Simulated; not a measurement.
# Magnetic state of ZnFe3C from several starts, part 2 of 2

A self-consistent run ends on one state, which hangs on the start. Several orders of ZnFe3C are therefore started and their energies compared.

Plane-wave spin-polarised DFT; first run at PBEsol; each input names its own settings.

So far, largest site moment (μB): step 2 (start 1: ferro +++) 1.34; step 3 (start moments [0.0, 2.8, 2.8, -2.8, 0.0] μB, initial order …) 1.34.

## Step 4: Start 3: antiferro q=(0,1/2,1/2) +−+−+−

Level of this step: PBEsol; plane-wave spin-polarised DFT, collinear, default PAW files, self-consistent single point.

Wavevectors q are in fractions of the reciprocal vectors of the first cell as typed.

The cell is doubled to 10 atoms to hold this order.

File input.yaml:

```yaml
crystal:
  lattice:
    - [3.77289, 0.0, 0.0]
    - [0.0, 7.54578, 0.0]
    - [0.0, 3.77289, 3.77289]
  atoms:
    - { symbol: Zn, position: [0.0, 0.0, 0.0] }
    - { symbol: Zn, position: [0.0, 0.5, 0.0] }
    - { symbol: Fe, position: [0.5, 0.75, 0.5], spin: 2.8 }
    - { symbol: Fe, position: [0.5, 0.25, 0.5], spin: -2.8 }
    - { symbol: Fe, position: [0.0, 0.0, 0.5], spin: 2.8 }
    - { symbol: Fe, position: [0.0, 0.5, 0.5], spin: -2.8 }
    - { symbol: Fe, position: [0.5, 0.25, 0.0], spin: 2.8 }
    - { symbol: Fe, position: [0.5, 0.75, 0.0], spin: -2.8 }
    - { symbol: C, position: [0.5, 0.0, 0.5] }
    - { symbol: C, position: [0.5, 0.5, 0.5] }
magnetization:
  spin_polarized: true
kpoints:
  mp_grid: { grid: [10, 5, 10] }
hamiltonian:
  xc: pbesol
scf:
  occupations: { method: fermi_dirac, width: 0.1 }
  lower_state_search: "off"
checkpoint:
  write: ground.run
  compress: false
  write_wavefunctions: false
  write_every: 100000
```

Command:

```console
$ dft run input.yaml --threads 4 --pin off --max-ram 8192MiB --backend cpu --events-out ev --progress --plain --runs-dir out
```

Numbers of over 12 decimals in the logs are rounded to 6 here.

What it wrote:

```text
[...]
Crystal: 10 atoms, lattice volume = 107.412 Å³
Basis set: ecut = 420 eV, 2077 PW (Γ)
Bands: 87, of which v1, the nominal top of the filled ones, is band 64 counted from 1 (63 counted from 0)
Symmetry: 4 space group operations
[...]
k-points: 108 of 500 (time reversal used)
[...]
Starting moments: Σ|m| = 16.8 μB on 6 of 10 sites
[...]
Free energy (F): -33748.490536 eV
[...]
Internal energy: -33748.155678 eV  (E = F + TS)
E sigma→0 (E₀):  -33748.323107 eV
Entropy (-TS):   -0.334858 eV (-33.486 meV/atom)
Fermi energy:    16.071123 eV
[...]
[key lines of the parts left out:]
SCF converged after 25 iterations
Magnetization: 0.0000 μB (64.0000 up, 64.0000 down)
```

Elapsed: 73 s, on 4 threads of Arm Neoverse V1, shared host; peak memory 1.3 GiB; 4.8 min of CPU time.

Site moment by atom:

```
atom  site moment (μB)
 Zn1              0.00
 Zn2              0.00
 Fe3              1.18
 Fe4             -1.18
 Fe5              1.56
 Fe6             -1.56
 Fe7              1.18
 Fe8             -1.18
  C9             -0.02
 C10              0.02
```

The run ends antiferromagnetic, with moments up to 1.56 μB, 30.6 meV an atom above the first run in free energy.

## Step 5: Run 4 (antiferro q=(0,0,1/2) +−−++−)

A self-consistent run from these starting moments shows which magnetic state they lead to.

This order needs a doubled cell of 10 atoms.

This run holds the same structure in another cell (b 7.546 → 3.773 Å, c 5.336 → 7.546 Å, α 45.0 → 90.0°).

input.yaml, the sections that differ from step 4:

```yaml
crystal:
  lattice:
    - [3.77289, 0.0, 0.0]
    - [0.0, 3.77289, 0.0]
    - [0.0, 0.0, 7.54578]
  atoms:
    - { symbol: Zn, position: [0.0, 0.0, 0.0] }
    - { symbol: Zn, position: [0.0, 0.0, 0.5] }
    - { symbol: Fe, position: [0.5, 0.0, 0.25], spin: 2.8 }
    - { symbol: Fe, position: [0.5, 0.0, 0.75], spin: -2.8 }
    - { symbol: Fe, position: [0.0, 0.5, 0.25], spin: -2.8 }
    - { symbol: Fe, position: [0.0, 0.5, 0.75], spin: 2.8 }
    - { symbol: Fe, position: [0.5, 0.5, 0.0], spin: 2.8 }
    - { symbol: Fe, position: [0.5, 0.5, 0.5], spin: -2.8 }
    - { symbol: C, position: [0.5, 0.5, 0.25] }
    - { symbol: C, position: [0.5, 0.5, 0.75] }
kpoints:
  mp_grid: { grid: [10, 10, 5] }
# magnetization, hamiltonian, scf, checkpoint: as in step 4
```

What it wrote:

```text
[...]
Crystal: 10 atoms, lattice volume = 107.412 Å³
Basis set: ecut = 420 eV, 2065 PW (Γ)
Bands: 87, of which v1, the nominal top of the filled ones, is band 64 counted from 1 (63 counted from 0)
Symmetry: 8 space group operations
[...]
k-points: 63 of 500 (time reversal used)
[...]
Starting moments: Σ|m| = 16.8 μB on 6 of 10 sites
[...]
Free energy (F): -33748.371620 eV
[...]
Internal energy: -33748.029213 eV  (E = F + TS)
E sigma→0 (E₀):  -33748.200417 eV
Entropy (-TS):   -0.342408 eV (-34.241 meV/atom)
Fermi energy:    16.067803 eV
[...]
[key lines of the parts left out:]
SCF converged after 25 iterations
Magnetization: 0.0000 μB (64.0000 up, 64.0000 down)
```

Run time: 40 s. Hardware: 4 threads; peak memory 0.96 GiB.

The run ends antiferromagnetic, with moments up to 1.29 μB, 42.5 meV an atom above the first run in free energy.

## Step 6: Ranking

Lowest of the starts tried; no proof of the ground state; «order kept» is no where a typed moment turned over or fell under 0.15 μB. Ranking, by row:

| typed order | final state | order kept | energy over the lowest (meV an atom) | energy (meV a magnetic atom) | largest moment (μB) | net moment (μB a cell) | atoms |
| --- | --- | --- | --- | --- | --- | --- | --- |
| ferro +++ | ferromagnetic | yes | 0 | 0 | 1.342 | 4.118 | 5 |
| ferri ++- | ferromagnetic | no | 0 | 0 | 1.342 | 4.118 | 5 |
| antiferro q=(0,1/2,1/2) +-+-+- | antiferromagnetic | yes | 30.64 | 51.07 | 1.56 | 0 | 10 |
| antiferro q=(0,0,1/2) +--++- | antiferromagnetic | yes | 42.53 | 70.89 | 1.293 | 0 | 10 |

## Step 7: Against a Heisenberg model

Couplings from a run on the lowest state (constrained moments), the nearest shells, then any above a tenth of the largest J:

```
 pair  distance (Å)  mean J (meV)  range within the shell (meV)
Fe–Fe          2.67          8.10                             0
Fe–Fe          3.77         -1.10                           5.7
Fe–Fe          4.62         0.260                             0
Fe–Fe          5.34        -0.858                           3.3
Fe–Fe          5.97        -0.186                             0
Fe–Fe          6.53        -0.234                             0
Fe–Fe          7.06         0.225                             0
Fe–Fe          7.55        0.0235                          0.19
```

With E = −Σ J e·e over ordered pairs, summed pair by pair out to 8.00 Å, the orders cost (meV a magnetic atom):

| typed order | self-consistent | from the couplings |
| --- | --- | --- |
| ferro +++ | 0.0 | 0.0 |
| antiferro q=(0,1/2,1/2) +-+-+- | 51.1 | 53.2 |
| antiferro q=(0,0,1/2) +--++- | 70.9 | 71.6 |

## Step 8: What came out

```
lowest state found                : ferromagnetic (typed ferro +++)
largest site moment in that state : 1.34 μB
net moment a cell in that state   : 4.12 μB
next state                        : antiferromagnetic, 51.1 meV a magnetic atom higher
```

In words: Of the runs that finished, the ferromagnetic state from the start «ferro +++» lies lowest, with moments up to 1.34 μB, 51 meV a magnetic atom below the next, an antiferromagnetic state. 1 of 4 starts lost or turned typed moments, so their energies belong to the state reached, not the one typed. The couplings rank the orders as the self-consistent runs do; the largest miss is 2.17 meV, on an order at 51.1 meV.

To bear in mind: Only free energies at a smearing of 0.1 eV are compared; with states at the Fermi level the differences shift at zero width. Only 3 distinct collinear end states were compared; further patterns, canted and longer-period orders are not in the ranking. The cell is a computed entry of a database, at its computed volume; whether it is the phase that this substance takes at low temperature was not checked, so the results belong to this structure alone. The program's own search for lower states was off in the run that this rests on.

[Logs and program files are shortened in this print: banners, set-up blocks, solver, clock and traceback lines can be left out without a mark of their own.]

[Logs are printed without paths, hosts, clocks, repeated set-up lines and the standing remarks that a program may print on its own settings, such as how far it seeks lower states.]

[Hosts, paths, dates, database ids (printed as entryN), source tags and the programs' standing remarks are cut or masked in the printed files.]

[Where a cell is said to come from a database of computed structures, the database is the Materials Project.]
